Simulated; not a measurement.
# Simulated XPS, UPS and emission spectra of CdH9C3NCl3, part 5 of 5

Wanted: projected DOS of CdH9C3NCl3, weighted into photoemission and X-ray emission spectra, at several levels of theory. Spin–orbit coupling is left out of the bands unless a step names it.

DFT, PBEsol, plane-wave PAW, default files, scalar-relativistic (the session's first sound run).

So far. Step 2 (Self-consistent run, DOS and bands): At the Fermi level the DOS is 14.22 states/eV a cell, and on the broadened curves N 2p holds 55 % of the total there. Step 5 (Norm-conserving files): Of the bands kept, 2 cross the Fermi level on this path.

**6. Other settings: kpoints.mp_grid.shift = [0.5, 0.5, 0.5]**

This step: DFT, PBEsol, plane-wave PAW, default files, scalar-relativistic; changed: kpoints.mp_grid.shift = [0.5, 0.5, 0.5].

Some settings are changed to see whether the read-outs move.

input.yaml reads:

```yaml
crystal:
  lattice:
    - [9.2971199558, 0.0, 0.0]
    - [-4.6485599779, 8.0515420638, 0.0]
    - [0.0, 0.0, 6.826669]
  atoms:
    - { symbol: Cd, position: [0.0, 0.0, 0.5] }
    - { symbol: Cd, position: [0.0, 0.0, 0.0] }
    - { symbol: Cl, position: [0.256587, 0.151859, 0.25] }
    - { symbol: Cl, position: [0.848141, 0.104728, 0.25] }
    - { symbol: Cl, position: [0.895272, 0.743413, 0.25] }
    - { symbol: Cl, position: [0.743413, 0.848141, 0.75] }
    - { symbol: Cl, position: [0.151859, 0.895272, 0.75] }
    - { symbol: Cl, position: [0.104728, 0.256587, 0.75] }
    - { symbol: "N", position: [0.3333333333, 0.6666666667, 0.25] }
    - { symbol: "N", position: [0.6666666667, 0.3333333333, 0.75] }
    - { symbol: C, position: [0.459117, 0.620073, 0.25] }
    - { symbol: C, position: [0.379927, 0.839044, 0.25] }
    - { symbol: C, position: [0.160956, 0.540883, 0.25] }
    - { symbol: C, position: [0.540883, 0.379927, 0.75] }
    - { symbol: C, position: [0.620073, 0.160956, 0.75] }
    - { symbol: C, position: [0.839044, 0.459117, 0.75] }
    - { symbol: H, position: [0.559899, 0.459484, 0.621727] }
    - { symbol: H, position: [0.540516, 0.100415, 0.621727] }
    - { symbol: H, position: [0.899585, 0.440101, 0.621727] }
    - { symbol: H, position: [0.440101, 0.540516, 0.121727] }
    - { symbol: H, position: [0.459484, 0.899585, 0.121727] }
    - { symbol: H, position: [0.100415, 0.559899, 0.121727] }
    - { symbol: H, position: [0.440101, 0.540516, 0.378273] }
    - { symbol: H, position: [0.459484, 0.899585, 0.378273] }
    - { symbol: H, position: [0.100415, 0.559899, 0.378273] }
    - { symbol: H, position: [0.559899, 0.459484, 0.878273] }
    - { symbol: H, position: [0.540516, 0.100415, 0.878273] }
    - { symbol: H, position: [0.899585, 0.440101, 0.878273] }
    - { symbol: H, position: [0.583693, 0.729312, 0.25] }
    - { symbol: H, position: [0.270688, 0.854381, 0.25] }
    - { symbol: H, position: [0.145619, 0.416307, 0.25] }
    - { symbol: H, position: [0.416307, 0.270688, 0.75] }
    - { symbol: H, position: [0.729312, 0.145619, 0.75] }
    - { symbol: H, position: [0.854381, 0.583693, 0.75] }
kpoints:
  mp_grid: { grid: [3, 3, 4], shift: [0.5, 0.5, 0.5] }
scf:
  occupations: { method: fermi_dirac, width: 0.05 }
  n_extra_bands: 40
hamiltonian:
  xc: pbesol
  pseudopotentials: { kind: paw }
output:
  forces: true
  stress: true
  dos:
    projected:
      site_lists:
        Cd1: [0, 1]
        Cl3: [2, 3, 4, 5, 6, 7]
        N9: [8, 9]
        C11: [10, 11, 12, 13, 14, 15]
        H17: [16, 17, 18, 19, 20, 21, 22, 23, 24, 25, 26, 27]
        H29: [28, 29, 30, 31, 32, 33]
    de: 0.05
    e_range: [-30, 12]
    nscf_kmesh: { grid: [6, 6, 8] }
```

The run is started by

```bash
> dft run input.yaml --threads 4 --pin off --max-ram 8192MiB --backend cpu --events-out ev --progress --plain --runs-dir out
```

Numbers of over 12 decimals in the logs are rounded to 6 here.

Output:

```text
Warning: crystal.symmetry: narrowed to the stabiliser of the k-point mesh — unitary ops 12 → 4; excluded 8 operations that carry a point of the 3×3×4 mesh (shift [0.5, 0.5, 0.5]) off the mesh (the run samples exactly the mesh kpoints.mp_grid names, as under crystal.symmetry.detect: false, and its converged state has the mesh's symmetry, not the crystal's; ε∞, the Born charges and the force constants of a linear response (`dielectric:` by the response, `phonons.method: dfpt`) are averaged over those of the crystal's operations that the state keeps within a tolerance, where `mesh_tensors`, `unaveraged_element` or `gamma_mean_max_change_ev_ang2` stands beside them; [rest of the remark cut]
[...]
Crystal: 34 atoms, lattice volume = 511.018 Å³
Basis set: ecut = 420 eV, 10007 PW (Γ), exchange–correlation on 128×128×96 points (8 copies of the dense FFT grid, shifted against one another)
Bands: 107, of which v1, the nominal top of the filled ones, is band 67 counted from 1 (66 counted from 0)
Symmetry: 4 space group operations
k-points: 10 of 36
[...]
SCF iter   1: F=—  HF=-25262.340018 eV  |F-HF|=—  |Δ(HF+E_count)|=         —  Δρ=1.40e-2  dr2=1.34e0  ethr=1.77e-3  ⟨swp⟩=5.9  Hψ=4774  notcnv=0  defer=213
[...]
SCF iter  14: F=-25261.972984 eV  HF=-25261.972984 eV  |F-HF|=1.78e-9  |Δ(HF+E_count)|=   8.14e-8  Δρ=7.78e-7  dr2=4.40e-9  ethr=7.46e-11  ⟨swp⟩=13.6  Hψ=6774  notcnv=0
SCF 1 converged in 14 iterations: F = -25261.972984 eV  dr2 = 4.40e-9
[...]
SCF converged after 14 iterations
Free energy (F): -25261.972984 eV
[...]
Internal energy: -25261.866519 eV  (E = F + TS)
E sigma→0 (E₀):  -25261.919751 eV
Entropy (-TS):   -0.106465 eV (-3.131 meV/atom)
Fermi energy:    -0.118891 eV
[...]
--- Forces (eV/Å), atoms counted from 1 ---
  atom   1  Cd    -0.00000000     0.00000000    -0.00000000
  atom   2  Cd     0.00000000     0.00000000     0.00000000
  atom   3  Cl    -0.29757376    -0.15812931     0.00000000
  atom   4  Cl     0.28586532    -0.17853679     0.00000000
  atom   5  Cl     0.01163705     0.33692239     0.00000000
  atom   6  Cl     0.29757376     0.15812931    -0.00000000
  atom   7  Cl    -0.28586532     0.17853679    -0.00000000
  atom   8  Cl    -0.01163705    -0.33692239    -0.00000000
  atom   9  N     -0.00219569     0.00074858     0.00000000
  atom  10  N      0.00219569    -0.00074858    -0.00000000
  atom  11  C     -0.78822009     0.31311583     0.00000000
  atom  12  C      0.12233165    -0.84245186     0.00000000
  atom  13  C      0.66819065     0.52709629    -0.00000000
  atom  14  C      0.78822009    -0.31311583    -0.00000000
  atom  15  C     -0.12233165     0.84245186    -0.00000000
  atom  16  C     -0.66819065    -0.52709629     0.00000000
  atom  17  H     -0.10689848     0.17084616    -0.17895397
  atom  18  H     -0.09516586    -0.17905656    -0.17991939
  atom  19  H      0.20266088     0.00715322    -0.17990983
  atom  20  H      0.10689848    -0.17084616    -0.17895397
  atom  21  H      0.09516586     0.17905656    -0.17991939
  atom  22  H     -0.20266088    -0.00715322    -0.17990983
  atom  23  H      0.10689848    -0.17084616     0.17895397
  atom  24  H      0.09516586     0.17905656     0.17991939
  atom  25  H     -0.20266088    -0.00715322     0.17990983
  atom  26  H     -0.10689848     0.17084616     0.17895397
  atom  27  H     -0.09516586    -0.17905656     0.17991939
  atom  28  H      0.20266088     0.00715322     0.17990983
  atom  29  H      0.10380683     0.10648789    -0.00000000
  atom  30  H     -0.14419333     0.03665735     0.00000000
  atom  31  H      0.04034975    -0.14321842    -0.00000000
  atom  32  H     -0.10380683    -0.10648789     0.00000000
  atom  33  H      0.14419333    -0.03665735    -0.00000000
  atom  34  H     -0.04034975     0.14321842     0.00000000
  max |Σ_I F_I| component: 2.50e-16 eV/Å
--- Stress (GPa, compression-positive) ---
       -1.547841      -0.000739      -0.000000
       -0.000738      -1.551151       0.000000
       -0.000000       0.000000      -0.885058
  P = ⅓ Tr σ = -1.3280 GPa (-13.280 kbar)
--- Band table (eV; the first three rows and the last of 10) ---
  k-point 0: bands = [... 63 lower, -0.3572, -0.3529, -0.3070, -0.2836, 0.0399, 3.9962, 4.4583, 5.5406, ... 36 higher]
  k-point 1: bands = [... 63 lower, -0.4386, -0.4265, -0.4047, -0.1848, -0.0698, 4.3344, 4.4455, 5.8743, ... 36 higher]
  k-point 2: bands = [... 63 lower, -0.3616, -0.3554, -0.3150, -0.2061, -0.0437, 4.1328, 4.4614, 5.3884, ... 36 higher]
  k-point 9: bands = [... 63 lower, -0.4451, -0.4251, -0.4026, -0.1345, -0.1051, 4.3840, 4.4905, 5.9118, ... 36 higher]
```

Elapsed: 72 s, on 4 threads of AMD EPYC 7B13 (Zen 3), shared host; peak memory 3.1 GiB.

This step gave:

| Item | Value |
| --- | --- |
| free energy | -25261.9730 eV |
| energy at zero smearing | -25261.9198 eV |
| smearing term TS | 0.1065 eV |
| Fermi energy | -0.1189 eV |
| symmetry operations | 4 |
| pressure | -1.328 GPa |
| share of occupied states in no projected shell | 0.0095 of the occupied states in the window |
| DOS at the Fermi level | 14.22 states/eV/cell |

The DOS has structure finer than the step of the table below, so its rows give means over 2 eV, whole bins alone (the curve runs from -20.5 to 10.8 eV). Peaks (eV: height): total -12.9: 63.0, -12.7: 80.0, -6.1: 67.2, -0.3: 67.6; Cl 3p -1.6: 38.2, -1.4: 25.1, -0.5: 40.2, -0.3: 60.6; Cd 4d -6.3: 57.0, -6.1: 65.4; C 2p -19.0: 7.24, -6.9: 26.0, -4.2: 27.3, -3.9: 23.4; H 1s -12.9: 12.9, -6.9: 11.6, -4.2: 14.7, -3.9: 15.3.

* holds the states left over by the projection beside any projected weight of its own. The DOS by E, zero at the Fermi level; means over each step; 7 of 11 lines; values in states/eV/cell:

| E (eV) | total | Cl 3p | Cd 4d | C 2p | H 1s | Cl 3s | N 2p |
| --- | --- | --- | --- | --- | --- | --- | --- |
| -18 | 1.25 | 0 | 0 | 0.226 | 0.104 | 0 | 0 |
| -16 | 0 | 0 | 0 | 0 | 0 | 0 | 0 |
| -14 | 1.04 | 0.00253 | 8.2e-4 | 0.0132 | 0.125 | 0.513 | 0.113 |
| -12 | 8.96 | 0.0116 | 0.0705 | 0.0877 | 0.862 | 5.23 | 0.931 |
| -10 | 2.00 | 9.9e-4 | 2.0e-4 | 0.469 | 0.724 | 0.00648 | 5.4e-4 |
| -8 | 0.216 | 2.9e-4 | 3.1e-4 | 0.104 | 0.0466 | 8.8e-5 | 0.0502 |
| -6 | 15.8 | 0.318 | 9.59 | 2.80 | 1.17 | 0.0776 | 1.49 |
| -4 | 10.8 | 0.608 | 0.0303 | 5.87 | 3.44 | 0.0460 | 0.425 |
| -2 | 6.55 | 5.87 | 0.0622 | 0.0469 | 0.0168 | 0.0412 | 0.0120 |
| 0 | 12.7 | 10.3 | 0.241 | 0.251 | 0.551 | 0.00259 | 1.24 |
| 2 | 0 | 0 | 0 | 0 | 0 | 0 | 0 |
| 4 | 2.00 | 0.557 | 1.3e-4 | 0.0108 | 0.0449 | 0.0662 | 0.00151 |
| 6 | 6.14 | 0.0744 | 5.2e-4 | 0.900 | 1.60 | 0.00790 | 0.0677 |
| 8 | 14.9 | 0.149 | 0.00106 | 1.90 | 3.09 | 0.00526 | 0.186 |

This run's widths, added to any smearing of the DOS itself: Gaussian 0.45 eV, Lorentzian 0.1 eV plus 0.05 an eV of depth. The intensity by binding energy, zero at the Fermi level; values in % of the maximum within 13 eV:

| binding energy (eV) | 21.2 eV | 100 eV | 250 eV | 1486.7 eV | 5950 eV |
| --- | --- | --- | --- | --- | --- |
| -1 | 1.29 | 1.29 | 1.02 | 0.400 | 0.418 |
| 0 | 44.6 | 43.4 | 31.3 | 9.32 | 8.12 |
| 1 | 32.7 | 32.8 | 26.6 | 7.70 | 6.81 |
| 2 | 15.4 | 15.4 | 12.5 | 3.84 | 3.81 |
| 3 | 16.3 | 16.4 | 13.4 | 5.60 | 11.0 |
| 4 | 47.4 | 24.1 | 7.26 | 2.34 | 2.71 |
| 5 | 12.5 | 8.22 | 7.00 | 5.84 | 6.00 |
| 6 | 27.5 | 43.3 | 88.8 | 89.1 | 89.1 |
| 7 | 35.7 | 27.9 | 17.1 | 12.3 | 12.7 |
| 8 | 3.35 | 3.44 | 2.97 | 2.36 | 2.72 |
| 9 | 5.14 | 6.75 | 3.93 | 1.87 | 2.69 |
| 10 | 2.29 | 3.77 | 2.38 | 1.32 | 2.42 |
| 11 | 0.602 | 3.15 | 2.36 | 1.70 | 4.12 |
| 12 | - | 12.6 | 9.65 | 7.27 | 20.0 |
| 13 | - | 40.1 | 27.8 | 19.3 | 52.9 |
| 14 | - | 5.82 | 4.05 | 2.79 | 7.45 |
| 15 | - | 1.94 | 1.37 | 0.933 | 2.37 |
| 16 | - | 1.19 | 0.826 | 0.518 | 1.22 |
| 17 | - | 1.23 | 0.800 | 0.411 | 0.861 |
| 18 | - | 2.81 | 1.68 | 0.630 | 1.07 |
| 19 | - | 9.76 | 5.64 | 1.81 | 2.68 |
| 20 | - | 2.65 | 1.56 | 0.546 | 0.860 |

Spectra as before, but with a recipe of its own (widths, and in some runs the light), which changes peak heights and what is resolved: Gaussian 0.45 eV, Lorentzian 0.1 eV plus 0.05 times the binding energy, unpolarised light, analyser at 60°, Fermi edge at 300 K; some photon energies differ too.

Side by side:

| quantity | this run | base run | difference |
| --- | --- | --- | --- |
| DOS at the Fermi level (states/eV/cell) | 14.219 | 14.216 | 0.00390 |

The free energy moves by 0.0 meV an atom against the base run, the DOS at the Fermi level from 14.22 to 14.22 states/eV.

**7. What came out**

- least gap on the mesh and the path: under 0.05 eV or none
- strongest listed peak within 13 eV of the zero, at 1486.7 eV: 6.2 eV binding, mostly Cd 4d
- strongest listed peak within 13 eV of the zero, at 21.2 eV: 0.4 eV binding, mostly Cl 3p
- Cd 4d centre of the filled part: -6.03 eV (10.0 states an atom)
- PBEsol (72 s on 4 threads): no clear gap, highest Al Kα peak within 13 eV at 6.2 eV (Cd 4d)
- RPBE (77 s on 4 threads): no clear gap, highest Al Kα peak within 13 eV at 6.2 eV (Cd 4d)
- r²SCAN (2 min on 4 threads): no clear gap, highest Al Kα peak within 13 eV at 6.4 eV (Cd 4d)
- norm-conserving files (8.2 min on 4 threads): no clear gap, highest Al Kα peak within 13 eV at 6.2 eV (Cd 4d)
- other settings (72 s on 4 threads): no clear gap, highest Al Kα peak within 13 eV at 6.2 eV (Cd 4d)

What this shows: CdH9C3NCl3 is without a gap at the base level, and its valence spectrum changes with photon energy as the shells' cross sections do. At 21.2 eV the valence spectrum has its highest listed peaks within 10.8 eV at 0.4 eV (Cl 3p), 1.5 eV (Cl 3p), 4.2 eV (C 2p) and 6.8 eV (mixed, C 2p leading). At 1486.7 eV the valence spectrum has its highest listed peaks within 13 eV at 6.2 eV (Cd 4d) and 12.8 eV (Cl 3s). The shell named is the one with most of the intensity, cross sections included, not always the one with most states there. In the main run, from 1486.7 eV towards hard X-rays the Cl 3s share grows by 27 points, as its cross section falls more slowly with photon energy than those of the shells it gains on. At 21.2 eV the area is led by Cl 3p (47 %), at 8047.8 eV by Cl 3s (45 %), a shell that the model's window at 21.2 eV leaves out. These are Kohn–Sham levels; self-energy shifts and satellites are missing. Semilocal functionals underbind filled localised shells, so the Cd 4d peak should lie deeper in a measurement, and spin–orbit coupling splits d and f lines of heavy atoms. Each run has its own recipe for the spectra (widths, photon energies, in some runs the light), so peak heights and places can differ between runs for that reason too. The structure comes from a computed Materials Project entry, not from a measurement. Spin–orbit coupling is left out, which matters for the heavy atoms here.

[Logs are printed without paths, hosts, clocks, repeated set-up lines and the standing remarks that a program may print on its own settings, such as how far it seeks lower states.]

[Hosts, paths, dates, database ids (printed as entryN), source tags and the programs' standing remarks are cut or masked in the printed files.]

[Maps of the electrostatic potential energy from the program leave out the sawtooth potential of an applied field or a dipole correction, so their vacuum need not be flat; work functions include it.]

[Peak lists hold at most the 14 tallest peaks of each spectrum; further lines can be left out.]
